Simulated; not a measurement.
# Direct or indirect: TlBr (Pm-3m)

```cif
data_structure
_symmetry_space_group_name_H-M 'Pm-3m'
_symmetry_Int_Tables_number 221
_cell_length_a 3.9800
_cell_length_b 3.9800
_cell_length_c 3.9800
_cell_angle_alpha 90.000
_cell_angle_beta 90.000
_cell_angle_gamma 90.000
_cell_volume 63.04
loop_
_atom_site_label
_atom_site_type_symbol
_atom_site_symmetry_multiplicity
_atom_site_Wyckoff_symbol
_atom_site_fract_x
_atom_site_fract_y
_atom_site_fract_z
_atom_site_occupancy
Tl1 Tl 1 a 0.00000 0.00000 0.00000 1
Br1 Br 1 b 0.50000 0.50000 0.50000 1
```

Method: PBE, independent particles, without spin-orbit coupling, line width 0.15 eV (Gaussian). The band structure gives a fundamental gap of 1.86 eV. The spectrum of vertical transitions near the edge:

```csv
E (eV),"Im ε, E ∥ xyz"
1.38,0.00
1.50,0.00
1.62,0.00
1.74,0.05
1.86,0.21
1.98,0.46
2.10,0.65
2.22,0.78
2.34,0.89
2.46,1.00
2.58,1.22
2.70,1.67
2.82,2.22
2.94,2.67
3.06,3.03
3.18,3.35
```

Question: Is the gap direct or indirect, and about where do vertical transitions set in?

Answer: Direct: the band path has its least direct gap at the fundamental one, 1.86 eV, and the curves rise from there. Lines are broadened by 0.15 eV, which spreads the edge.

Measured cost of the runs behind these results (PBE, TlBr, 2 atoms, k-mesh 6×6×6, cutoff 420 eV), all on 4 threads of Arm Neoverse V1, shared host:

| run | dense mesh | wall time |
| --- | --- | --- |
| SCF and bands | – | 1.4 s |
| SCF and optical response | 8×8×8 | 6.3 s |

[Logs are printed without paths, hosts, clocks, repeated set-up lines and the standing remarks that a program may print on its own settings, such as how far it seeks lower states.]
